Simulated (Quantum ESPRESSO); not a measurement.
## How Be2C absorbs and reflects light

Aim: the dielectric function of Be2C, and the optical constants that follow from it. The cell comes from an older database entry, whose edges can differ from later determinations, mostly by under a per cent.

Calculated with Quantum ESPRESSO 7.5; DFT, PBE, plane waves with norm-conserving potentials (PseudoDojo), scalar-relativistic, independent-particle optical response without local fields and without the non-local commutator.

The database entry behind the starting cell differs from later determinations by our own check (0.1 to 0.3 % short, probably kX units), so it need not match the best structure at ambient conditions.

### Step 1. The starting structure

The structure is cubic, space group Fm-3m (No. 225). Conventional cell: a = 4.330 Å, b = 4.330 Å, c = 4.330 Å, α = 90.00°, β = 90.00°, γ = 90.00°. C has 8 Be at 1.87 Å nearest. Nearest to Be lie 4 C at 1.87 Å. Farther neighbours are not listed.

### Step 2. Ground state

First the ground state: is it a metal or has it a gap?

This step: DFT, PBE, plane waves with norm-conserving potentials (PseudoDojo), scalar-relativistic, ground state (Quantum ESPRESSO 7.5).

The input, scf.in:

```
&control
  calculation = 'scf'
  prefix = 'x'
  outdir = './tmp'
  pseudo_dir = './'
  verbosity = 'high'
/
&system
  ibrav = 0
  nat = 3
  ntyp = 2
  ecutwfc = 90
  occupations = 'smearing'
  smearing = 'fd'
  degauss = 0.003675
  nbnd = 10
/
&electrons
  conv_thr = 1e-09
  electron_maxstep = 100
/
ATOMIC_SPECIES
  C 1.0 C.upf
  Be 1.0 Be.upf
CELL_PARAMETERS angstrom
  0.000000000000 2.165000000000 2.165000000000
  2.165000000000 0.000000000000 2.165000000000
  2.165000000000 2.165000000000 0.000000000000
ATOMIC_POSITIONS crystal
  C 0.000000000000 0.000000000000 0.000000000000
  Be 0.750000000000 0.750000000000 0.750000000000
  Be 0.250000000000 0.250000000000 0.250000000000
K_POINTS automatic
  9 9 9 0 0 0
```

Launch:

```console
$ mpirun -n 4 pw.x -nk 4 -in scf.in
```

Output:

```text
for quantum simulation of materials; please cite

     using ibrav=0 with symmetry is DISCOURAGED, use correct ibrav instead

     G-vector sticks info
     --------------------
     sticks:   dense  smooth     PW     G-vecs:    dense   smooth      PW
     Sum         835     835    253                15665    15665    2685

     Using Slab Decomposition

     bravais-lattice index     =            0
     lattice parameter (alat)  =       5.7859  a.u.
     unit-cell volume          =     136.9621 (a.u.)^3
     number of atoms/cell      =            3
     number of atomic types    =            2
     number of electrons       =        12.00
     number of Kohn-Sham states=           10
     kinetic-energy cutoff     =      90.0000  Ry
     charge density cutoff     =     360.0000  Ry
     scf convergence threshold =      1.0E-09
     mixing beta               =       0.7000
     number of iterations used =            8  plain     mixing
     Exchange-correlation= PBE
                           (   1   4   3   4   0   0   0)

     celldm(1)=   5.785911  celldm(2)=   0.000000  celldm(3)=   0.000000
     celldm(4)=   0.000000  celldm(5)=   0.000000  celldm(6)=   0.000000

     crystal axes: (cart. coord. in units of alat)
               a(1) = (   0.000000   0.707107   0.707107 )
               a(2) = (   0.707107   0.000000   0.707107 )
               a(3) = (   0.707107   0.707107   0.000000 )

     reciprocal axes: (cart. coord. in units 2 pi/alat)
               b(1) = ( -0.707107  0.707107  0.707107 )
               b(2) = (  0.707107 -0.707107  0.707107 )
               b(3) = (  0.707107  0.707107 -0.707107 )

     ./C.upf
     Pseudo is Norm-conserving + core correction, Zval =  4.0
     Generated using ONCVPSP code by D. R. Hamann
     Using radial grid of 1248 points,  4 beta functions with:
                l(1) =   0
                l(2) =   0
                l(3) =   1
                l(4) =   1

     ./Be.upf
     Pseudo is Norm-conserving, Zval =  4.0
     Generated using ONCVPSP code by D. R. Hamann
     Using radial grid of 1358 points,  4 beta functions with:
                l(1) =   0
                l(2) =   0
                l(3) =   1
                l(4) =   1

     atomic species   valence    mass     pseudopotential
     C                 4.00     1.00000     C ( 1.00)
     Be                4.00     1.00000     Be( 1.00)

     48 Sym. Ops., with inversion, found

                                    s                        frac. trans.

     [... symmetry matrices left out ...]
   Cartesian axes

     site n.     atom                  positions (alat units)
         1        C      tau(   1) = (   0.0000000   0.0000000   0.0000000  )
         2        Be     tau(   2) = (   1.0606602   1.0606602   1.0606602  )
         3        Be     tau(   3) = (   0.3535534   0.3535534   0.3535534  )

   Crystallographic axes

     site n.     atom                  positions (cryst. coord.)
         1        C      tau(   1) = (  0.0000000  0.0000000  0.0000000  )
         2        Be     tau(   2) = (  0.7500000  0.7500000  0.7500000  )
         3        Be     tau(   3) = (  0.2500000  0.2500000  0.2500000  )

     number of k points=    35  Fermi-Dirac smearing, width (Ry)=  0.0037
                       cart. coord. in units 2pi/alat
        k(    1) = (   0.0000000   0.0000000   0.0000000), wk =   0.0027435
        k(    2) = (   0.0785674   0.0785674  -0.0785674), wk =   0.0219479
        k(    3) = (   0.1571348   0.1571348  -0.1571348), wk =   0.0219479
        k(    4) = (   0.2357023   0.2357023  -0.2357023), wk =   0.0219479
        k(    5) = (   0.3142697   0.3142697  -0.3142697), wk =   0.0219479
        k(    6) = (   0.1571348   0.0000000  -0.0000000), wk =   0.0164609
        k(    7) = (   0.2357023   0.0785674  -0.0785674), wk =   0.0658436
        k(    8) = (   0.3142697   0.1571348  -0.1571348), wk =   0.0658436
        k(    9) = (   0.3928371   0.2357023  -0.2357023), wk =   0.0658436
        k(   10) = (  -0.2357023  -0.3928371   0.3928371), wk =   0.0658436
        k(   11) = (  -0.1571348  -0.3142697   0.3142697), wk =   0.0658436
        k(   12) = (  -0.0785674  -0.2357023   0.2357023), wk =   0.0658436
        k(   13) = (  -0.0000000  -0.1571348   0.1571348), wk =   0.0329218
        k(   14) = (   0.3142697   0.0000000  -0.0000000), wk =   0.0164609
        k(   15) = (   0.3928371   0.0785674  -0.0785674), wk =   0.0658436
        k(   16) = (   0.4714045   0.1571348  -0.1571348), wk =   0.0658436
[...]
cryst. coord.
[...]
k(   28) = (   0.1111111   0.2222222  -0.4444444), wk =   0.1316872
        k(   29) = (   0.1111111   0.3333333   0.4444444), wk =   0.0658436
        k(   30) = (   0.1111111   0.3333333  -0.4444444), wk =   0.1316872
        k(   31) = (   0.1111111   0.3333333  -0.3333333), wk =   0.1316872
        k(   32) = (   0.1111111   0.3333333  -0.2222222), wk =   0.0658436
        k(   33) = (   0.1111111   0.4444444  -0.4444444), wk =   0.0658436
        k(   34) = (   0.1111111   0.4444444  -0.3333333), wk =   0.0658436
        k(   35) = (   0.2222222   0.4444444  -0.3333333), wk =   0.0658436

     Dense  grid:    15665 G-vectors     FFT dimensions: (  36,  36,  36)

     Initial potential from superposition of free atoms

     starting charge      11.9996, renormalised to      12.0000
     Starting wfcs are    8 randomized atomic wfcs +    2 random wfcs

     Self-consistent Calculation

     iteration #  1     ecut=    90.00 Ry     beta= 0.70
     Davidson diagonalization with overlap

            52 MiB given to the printing process from OS
            15 MiB allocation reported by mallinfo(arena+hblkhd)
------------------
     ethr =  1.00E-02,  avg # of iterations =  5.5

     total energy              =     -67.82614083 Ry
     estimated scf accuracy    <       0.25786583 Ry

     iteration #  2     ecut=    90.00 Ry     beta= 0.70
     Davidson diagonalization with overlap

            59 MiB given to the printing process from OS
            20 MiB allocation reported by mallinfo(arena+hblkhd)
------------------
     ethr =  2.15E-03,  avg # of iterations =  2.2

     total energy              =     -67.90297659 Ry
     estimated scf accuracy    <       0.09884031 Ry

     iteration #  3     ecut=    90.00 Ry     beta= 0.70
     Davidson diagonalization with overlap

            59 MiB given to the printing process from OS
            21 MiB allocation reported by mallinfo(arena+hblkhd)
------------------
     ethr =  8.24E-04,  avg # of iterations =  2.0

     total energy              =     -67.91840222 Ry
     estimated scf accuracy    <       0.00126724 Ry

     iteration #  4     ecut=    90.00 Ry     beta= 0.70
     Davidson diagonalization with overlap

            60 MiB given to the printing process from OS
            21 MiB allocation reported by mallinfo(arena+hblkhd)
------------------
     ethr =  1.06E-05,  avg # of iterations =  4.2

     total energy              =     -67.91898689 Ry
     estimated scf accuracy    <       0.00071677 Ry

     iteration #  5     ecut=    90.00 Ry     beta= 0.70
     Davidson diagonalization with overlap

            61 MiB given to the printing process from OS
            22 MiB allocation reported by mallinfo(arena+hblkhd)
------------------
     ethr =  5.97E-06,  avg # of iterations =  2.3

     total energy              =     -67.91904622 Ry
     estimated scf accuracy    <       0.00003691 Ry

     iteration #  6     ecut=    90.00 Ry     beta= 0.70
     Davidson diagonalization with overlap

            61 MiB given to the printing process from OS
            22 MiB allocation reported by mallinfo(arena+hblkhd)
------------------
     ethr =  3.08E-07,  avg # of iterations =  2.5

     total energy              =     -67.91906223 Ry
     estimated scf accuracy    <       0.00000684 Ry

     iteration #  7     ecut=    90.00 Ry     beta= 0.70
     Davidson diagonalization with overlap

            62 MiB given to the printing process from OS
            23 MiB allocation reported by mallinfo(arena+hblkhd)
------------------
     ethr =  5.70E-08,  avg # of iterations =  1.6

     total energy              =     -67.91906281 Ry
     estimated scf accuracy    <       0.00000036 Ry

     iteration #  8     ecut=    90.00 Ry     beta= 0.70
     Davidson diagonalization with overlap

            62 MiB given to the printing process from OS
            23 MiB allocation reported by mallinfo(arena+hblkhd)
------------------
     ethr =  2.98E-09,  avg # of iterations =  2.3

     total energy              =     -67.91906295 Ry
     estimated scf accuracy    <       0.00000002 Ry

     iteration #  9     ecut=    90.00 Ry     beta= 0.70
     Davidson diagonalization with overlap

            62 MiB given to the printing process from OS
            23 MiB allocation reported by mallinfo(arena+hblkhd)
------------------
     ethr =  1.39E-10,  avg # of iterations =  2.0

     End of self-consistent calculation

          k = 0.0000 0.0000 0.0000 (  1989 PWs)   bands (ev):

   -89.5108 -89.4746  -4.9223  10.1014  10.1014  10.1014  14.2744  14.2744
    14.2744  16.8529

     occupation numbers
     1.0000   1.0000   1.0000   1.0000   1.0000   1.0000   0.0000   0.0000
     0.0000   0.0000

          k = 0.0786 0.0786-0.0786 (  1983 PWs)   bands (ev):

   -89.5097 -89.4757  -4.7259   8.5414   9.7392   9.7392  14.8027  14.8027
    15.2170  17.3254

     occupation numbers
     1.0000   1.0000   1.0000   1.0000   1.0000   1.0000   0.0000   0.0000
     0.0000   0.0000

          k = 0.1571 0.1571-0.1571 (  1973 PWs)   bands (ev):

   -89.5064 -89.4787  -4.1469   5.9279   9.0892   9.0892  15.5566  15.5566
    16.1363  18.4586

     occupation numbers
     1.0000   1.0000   1.0000   1.0000   1.0000   1.0000   0.0000   0.0000
     0.0000   0.0000

          k = 0.2357 0.2357-0.2357 (  1994 PWs)   bands (ev):

   -89.5015 -89.4834  -3.2379   3.4731   8.5741   8.5741  15.5196  15.5196
    16.7350  19.3774

     occupation numbers
     1.0000   1.0000   1.0000   1.0000   1.0000   1.0000   0.0000   0.0000
     0.0000   0.0000

          k = 0.3143 0.3143-0.3143 (  1967 PWs)   bands (ev):

   -89.4955 -89.4892  -2.2645   1.6909   8.3090   8.3090  15.2015  15.2015
    17.0942  19.8566

     occupation numbers
     1.0000   1.0000   1.0000   1.0000   1.0000   1.0000   0.0000   0.0000
     0.0000   0.0000

     [... further k points left out ...]

     the Fermi energy is    10.7439 ev

!    total energy              =     -67.91906295 Ry
     estimated scf accuracy    <          2.8E-10 Ry
     smearing contrib. (-TS)   =      -0.00000000 Ry
     internal energy E=F+TS    =     -67.91906295 Ry

     The total energy is F=E-TS. E is the sum of the following terms:
     one-electron contribution =     -25.89993277 Ry
     hartree contribution      =       9.63707079 Ry
     xc contribution           =     -14.22653945 Ry
     ewald contribution        =     -37.42966153 Ry

     convergence has been achieved in   9 iterations

     XML data file, charge density, pseudopotentials, collected wavefunctions

                                        0.00s GPU  (     296 calls)

=------------------------------------------------------------------------------=
   JOB DONE.
=------------------------------------------------------------------------------=
```

Run time: 6 s. Hardware: 4 MPI ranks of Intel Xeon Platinum 8175M at 2.50GHz (Skylake/Cascade Lake), shared host; peak memory 0.06 GiB; 21 s of CPU time.

This step gave:

- total energy: -67.92 Ry
- gap on the k-mesh: 1.319 eV
- direct gap on the mesh: 4.173 eV

There is a gap, 1.32 eV on this mesh (points off the mesh can give less), so no carriers' term is needed.

[end of part 1 of 3]

[Machine, clock, banner and «Message from routine» lines are left out of the logs.]

[Logs are printed without paths, hosts, clocks, repeated set-up lines and the standing remarks that a program may print on its own settings, such as how far it seeks lower states.]

[Hosts, paths, dates, database ids (printed as entryN), source tags and the programs' standing remarks are cut or masked in the printed files.]
